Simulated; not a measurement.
# Preparing NaP (P2_12_12_1) as a host crystal

Aim: the runs on the perfect crystal NaP (P2_12_12_1) that a defect calculation needs first.

Program: an electronic-structure code. Level of theory: plane-wave PAW DFT, PBEsol; relaxation of the host's cell and atoms, in the first sound run; inputs show where later runs differ. Results are calculated unless marked as measured.

Report form: the programs' logs are mostly left out.

## (1) The starting structure

It takes space group P2_12_12_1 (No. 19, orthorhombic). Conventional cell: a = 5.582 Å, b = 6.001 Å, c = 10.054 Å, α = 90.00°, β = 90.00°, γ = 90.00°. Nearest to Na lie 6 P at 2.85 to 3.47 Å and 2 Na at 3.27 to 3.30 Å. Nearest to Na lie 6 P at 2.91 to 3.06 Å. P has 2 P at 2.21 to 2.25 Å and 6 Na at 2.85 to 3.03 Å nearest. P has 2 P at 2.21 to 2.25 Å and 6 Na at 2.96 to 3.47 Å nearest. Farther neighbours are not listed.

## (2) Host cell relaxation

Lattice and positions are set free, within the symmetry that the program keeps.

Input file cell/input.yaml:

```yaml
crystal:
  lattice:
    - [5.5824619, 0.0, 0.0]
    - [0.0, 6.0007586, 0.0]
    - [0.0, 0.0, 10.0537157]
  atoms:
    - { symbol: Na, position: [0.84574138, 0.336284, 0.7157618] }
    - { symbol: Na, position: [0.34574138, 0.163716, 0.2842382] }
    - { symbol: Na, position: [0.15425862, 0.836284, 0.7842382] }
    - { symbol: Na, position: [0.65425862, 0.663716, 0.2157618] }
    - { symbol: Na, position: [0.1166657, 0.61321871, 0.41764315] }
    - { symbol: Na, position: [0.6166657, 0.88678129, 0.58235685] }
    - { symbol: Na, position: [0.8833343, 0.11321871, 0.08235685] }
    - { symbol: Na, position: [0.3833343, 0.38678129, 0.91764315] }
    - { symbol: P, position: [0.61339102, 0.44318543, 0.46598322] }
    - { symbol: P, position: [0.11339102, 0.05681457, 0.53401678] }
    - { symbol: P, position: [0.38660898, 0.94318543, 0.03401678] }
    - { symbol: P, position: [0.88660898, 0.55681457, 0.96598322] }
    - { symbol: P, position: [0.34688937, 0.32063115, 0.61658965] }
    - { symbol: P, position: [0.84688937, 0.17936885, 0.38341035] }
    - { symbol: P, position: [0.65311063, 0.82063115, 0.88341035] }
    - { symbol: P, position: [0.15311063, 0.67936885, 0.11658965] }
basis:
  ecutwfc: 420
  xc_grid: 2
hamiltonian:
  xc: pbesol
kpoints:
  mp_grid: { grid: [5, 5, 3] }
scf:
  occupations: { method: fixed }
  max_iter: 100
relax:
  f_tol: 0.005
  max_steps: 60
  cell: {}
output:
  forces: true
  stress: true
checkpoint:
  write: "../cell.run"
  compress: false
  write_wavefunctions: false
  write_every: 100000
```

On the command line:

```console
$ dft run input.yaml --threads 8 --pin off --max-ram 14131MiB --backend cpu --events-out ev --progress --plain --runs-dir out
```

Elapsed: 20 s, on 8 threads of Arm Neoverse V2, shared host; peak memory 1.2 GiB.

Relaxation path:

```tsv
step	energy less that of the first step (eV)	largest force component (eV/Å)	pressure (GPa)	volume (Å³)
1	0.0000	0.0712	0.25	336.79
2	-0.0025	0.0306	0.09	337.43
3	-0.0032	0.0097	-0.01	337.81
4	-0.0033	0.0091	-0.02	337.79
5	-0.0034	0.0026	-0.01	337.63
6*	-0.0035	0.0026	-0.01	337.63
```

Relaxation steps marked * repeat the geometry before them on a plane-wave basis chosen anew for their cell, so energy and pressure can jump there.

Forces are held to the 4 operations that the run works with; a distortion that breaks them can't arise in this run.

```tsv
conventional cell, symmetrised	before	after	change
a (Å)	5.582	5.604	+0.4 %
b (Å)	6.001	5.990	-0.2 %
c (Å)	10.054	10.058	+0.0 %
volume (Å³/atom)	21.05	21.10	+0.2 %
```

The atoms that moved most (Å, as changes of fractional coordinates times the final cell):

```tsv
atom	dx	dy	dz	length
Na3	0.008	-0.025	-0.013	0.029
Na4	0.008	0.025	0.013	0.029
Na2	-0.008	0.025	-0.013	0.029
Na1	-0.008	-0.025	0.013	0.029
Na5	-0.009	0.008	0.007	0.014
Na6	-0.009	-0.008	-0.007	0.014
Na7	0.009	0.008	-0.007	0.014
Na8	0.009	-0.008	0.007	0.014
```

Numbers from this step:

```yaml
pressure: -0.007335 GPa
```

The relaxation ends with a largest force component of 0.0026 eV/Å and a pressure of -0.01 GPa.

## (3) Dielectric tensors of the host

The response to a uniform electric field gives the electronic dielectric tensor.

This step: plane-wave PAW DFPT, PBEsol; dielectric tensors, Born charges and zone-centre modes of the host.

Input file eps/input.yaml:

```yaml
crystal:
  lattice:
    - [5.6043310347, 0.0, 0.0]
    - [0.0, 5.9899285345, 0.0]
    - [0.0, 0.0, 10.0575779487]
  atoms:
    - { symbol: Na, position: [0.8443932591, 0.3321813583, 0.7170651477] }
    - { symbol: Na, position: [0.3443932591, 0.1678186417, 0.2829348523] }
    - { symbol: Na, position: [0.1556067409, 0.8321813583, 0.7829348523] }
    - { symbol: Na, position: [0.6556067409, 0.6678186417, 0.2170651477] }
    - { symbol: Na, position: [0.1151323321, 0.6145196689, 0.4183399468] }
    - { symbol: Na, position: [0.6151323321, 0.8854803311, 0.5816600532] }
    - { symbol: Na, position: [0.8848676679, 0.1145196689, 0.0816600532] }
    - { symbol: Na, position: [0.3848676679, 0.3854803311, 0.9183399468] }
    - { symbol: P, position: [0.6130701467, 0.4432841292, 0.4659245695] }
    - { symbol: P, position: [0.1130701467, 0.0567158708, 0.5340754305] }
    - { symbol: P, position: [0.3869298533, 0.9432841292, 0.0340754305] }
    - { symbol: P, position: [0.8869298533, 0.5567158708, 0.9659245695] }
    - { symbol: P, position: [0.3468903596, 0.3217475816, 0.616961885] }
    - { symbol: P, position: [0.8468903596, 0.1782524184, 0.383038115] }
    - { symbol: P, position: [0.6531096404, 0.8217475816, 0.883038115] }
    - { symbol: P, position: [0.1531096404, 0.6782524184, 0.116961885] }
basis:
  ecutwfc: 420
hamiltonian:
  xc: pbesol
kpoints:
  mp_grid: { grid: [5, 4, 3] }
scf:
  occupations: { method: fixed }
  max_iter: 100
phonons:
  method: dfpt
  dielectric: true
  rigid_motions: translations
```

The job ended after 3.9 min (8 threads; peak memory 4.1 GiB).

Electronic dielectric tensor:

```
10.88  0.00  0.00
 0.00  7.25  0.00
 0.00  0.00  7.20
```

Static dielectric tensor:

```
16.23  0.00  0.00
 0.00 16.62  0.00
 0.00  0.00 12.17
```

The principal values of the electronic dielectric tensor are 7.20, 7.25 and 10.88. The principal values of the static dielectric tensor are 12.17, 16.23 and 16.62.

## (4) Defect free supercell on its symmetric sites

This cell, the one that will hold the defects, is built from the relaxed host. It is run at the k-points of the defect runs; forces that show here come from the change of settings, chiefly the coarser sampling.

This step: plane-wave PAW DFT, PBEsol; single point of the defect-free supercell.

System of this step: NaP. The structure is orthorhombic, space group P2_12_12_1 (No. 19). Conventional cell: a = 5.604 Å, b = 5.990 Å, c = 10.058 Å, α = 90.00°, β = 90.00°, γ = 90.00°. Nearest to Na lie 5 P at 2.85 to 2.99 Å. Nearest to Na lie 6 P at 2.89 to 3.06 Å. P has 2 P at 2.22 to 2.25 Å and 6 Na at 2.85 to 3.03 Å nearest. Nearest to P lie 2 P at 2.22 to 2.25 Å and 5 Na at 2.96 to 3.06 Å. Farther neighbours are not listed.

Input file pristine.point/input.yaml:

```yaml
crystal:
  lattice:
    - [5.6043310347, 5.9899285345, 0.0]
    - [-5.6043310347, 5.9899285345, 0.0]
    - [0.0, 0.0, 10.0575779487]
  atoms:
    - { symbol: Na, position: [0.0882873087, 0.2438940496, 0.7170651477] }
    - { symbol: Na, position: [0.5882873087, 0.7438940496, 0.7170651477] }
    - { symbol: Na, position: [0.2561059504, 0.9117126913, 0.2829348523] }
    - { symbol: Na, position: [0.7561059504, 0.4117126913, 0.2829348523] }
    - { symbol: Na, position: [0.4938940496, 0.3382873087, 0.7829348523] }
    - { symbol: Na, position: [0.9938940496, 0.8382873087, 0.7829348523] }
    - { symbol: Na, position: [0.1617126913, 0.5061059504, 0.2170651477] }
    - { symbol: Na, position: [0.6617126913, 0.0061059504, 0.2170651477] }
[... 20 atom lines left out ...]
    - { symbol: P, position: [0.237428611, 0.5843189706, 0.883038115] }
    - { symbol: P, position: [0.737428611, 0.0843189706, 0.883038115] }
    - { symbol: P, position: [0.4156810294, 0.262571389, 0.116961885] }
    - { symbol: P, position: [0.9156810294, 0.762571389, 0.116961885] }
basis:
  ecutwfc: 420
  xc_grid: 2
hamiltonian:
  xc: pbesol
kpoints:
  mp_grid: { grid: [1, 1, 1] }
scf:
  occupations: { method: fermi_dirac, width: 0.01 }
  max_iter: 80
output:
  forces: true
```

Wall time 1.4 s (8 threads); peak memory 0.65 GiB.

Force (size) by element, in eV/Å:

```tsv
element	atoms	mean	spread (r.m.s.)	least	largest
Na	16	0.013	0.002	0.012	0.015
P	16	0.270	0.004	0.266	0.274
```

The atoms with the largest values:

```tsv
atom	x, y, z (Å)	force (eV/Å)
P29	-1.94, 4.92, 8.88	0.171, 0.214, 0.018
P25	-3.66, 7.92, 6.21	-0.171, 0.214, -0.018
P26	1.94, 7.92, 6.21	-0.171, 0.214, -0.018
P30	3.66, 4.92, 8.88	0.171, 0.214, 0.018
P31	0.86, 4.06, 1.18	0.171, -0.214, -0.018
P32	0.86, 10.05, 1.18	0.171, -0.214, -0.018
P28	-0.86, 7.06, 3.85	-0.171, -0.214, 0.018
P27	-0.86, 1.07, 3.85	-0.171, -0.214, 0.018
```

Forces of up to 0.27 eV/Å remain, so this geometry is not at rest at this level.

## (5) Defect free supercell relaxed from displaced atoms

This step: plane-wave PAW DFT, PBEsol; relaxation of the defect-free supercell from random displacements, a test of the host's stability.

pristine.rattled/input.yaml, as its differences from pristine.point/input.yaml of step 4:

```diff
@@ -50 +50,5 @@
   forces: true
+relax:
+  f_tol: 0.01
+  max_steps: 120
+  random_displacement: { amplitude: 0.08, seed: 4106 }
```

Run time: 5.6 s. Hardware: 8 threads; peak memory 0.66 GiB; 36 s of CPU time.

Relaxation path:

```tsv
step	energy less that of the first step (eV)	largest force component (eV/Å)
1	0.0000	1.0978
2	-0.4652	0.4922
3	-0.6953	0.1361
4	-0.7188	0.0367
5	-0.7252	0.0158
6	-0.7278	0.0070
7	-0.7281	0.0042
```

The atoms that moved most (Å, from the sites as typed, ahead of the random displacement, the mean shift of all atoms taken out):

```tsv
atom	dx	dy	dz	length
P26	0.010	0.199	-0.078	0.214
P31	-0.010	-0.199	-0.078	0.214
P28	0.010	-0.199	0.078	0.214
P29	-0.010	0.199	0.078	0.214
P25	0.010	0.199	-0.079	0.214
P32	-0.010	-0.199	-0.079	0.214
P27	0.010	-0.199	0.078	0.214
P30	-0.010	0.199	0.078	0.214
```

The relaxed structure:

```xyz
32
Lattice="5.6043 5.9899 0.0000 -5.6043 5.9899 0.0000 0.0000 0.0000 10.0576" Properties=species:S:1:pos:R:3 pbc="T T T"
Na   -0.9231    1.9696    7.1838
Na   -0.9235    7.9600    7.1837
Na   -3.7256    7.0459    2.8679
Na    1.8789    7.0455    2.8677
Na    0.9122    4.9647    7.8963
Na    0.9119   10.9548    7.8965
Na   -1.8899    4.0508    2.1549
Na    3.7142    4.0510    2.1552
Na    0.5993    3.7901    4.1636
Na    0.5991    9.7795    4.1637
Na   -2.2032    5.2260    5.8876
Na    3.4014    5.2259    5.8876
Na   -0.6102    6.7844    0.8589
Na    4.9939    6.7847    0.8588
Na    2.1918    2.2309    9.1923
Na    2.1917    8.2206    9.1924
P    -2.1097    2.6011    4.5594
P    -2.1098    8.5912    4.5594
P    -4.9119    6.4143    5.4918
P     0.6925    6.4148    5.4919
P    -3.5058    5.5964    0.4631
P     2.0986    5.5956    0.4630
P    -0.7036    3.4193    9.5881
P    -0.7036    9.4092    9.5884
P    -3.6557    8.1311    6.1235
P     1.9488    8.1316    6.1236
P    -0.8534    0.8844    3.9276
P    -0.8536    6.8743    3.9278
P    -1.9599    5.1362    8.9566
P     3.6447    5.1361    8.9564
P     0.8422    3.8789    1.0948
P     0.8424    9.8694    1.0946
```

The relaxation ends 23 meV an atom lower than the displaced start, with a largest force component of 0.0042 eV/Å.

## (6) What came out

| Property | Result |
| --- | --- |
| primitive cell vectors, lengths | 5.604, 5.990, 10.058 Å |
| electronic dielectric constant | (10.88, 7.25, 7.20) along x, y and z |
| static dielectric constant | (16.23, 16.62, 12.17) along x, y and z |
| gap on the k-mesh of the response run (PBEsol) | 0.88 eV |
| symmetric supercell less the displaced and relaxed one | 0.328 eV |

In words: Step 5: The energy fell by 0.728 eV from the randomly displaced start; against the sites as typed, P26 ends farthest off, by 0.21 Å, once the mean shift is taken out. The displaced cell ends lower than the symmetric single point but keeps its space group (within 0.06 Å): the coarse k-points move the atoms along free coordinates. At these k-points the unrelaxed cell is no safe reference for defect energies. The k-mesh can miss the band edges, so this gap is an upper bound at this level. All at zero temperature.

[Logs are printed without paths, hosts, clocks, repeated set-up lines and the standing remarks that a program may print on its own settings, such as how far it seeks lower states.]

[Hosts, paths, dates, database ids (printed as entryN), source tags and the programs' standing remarks are cut or masked in the printed files.]

[Runs of the host that timed out are not shown.]

[For some hosts the program warned that the k-mesh of the response run may be too coarse for force constants and the static dielectric constant; such warnings are not always shown.]

[The program warned that the k-mesh of a response run behind this text may be too coarse: force constants, and the static dielectric constant and all else formed from them, are not shown converged.]
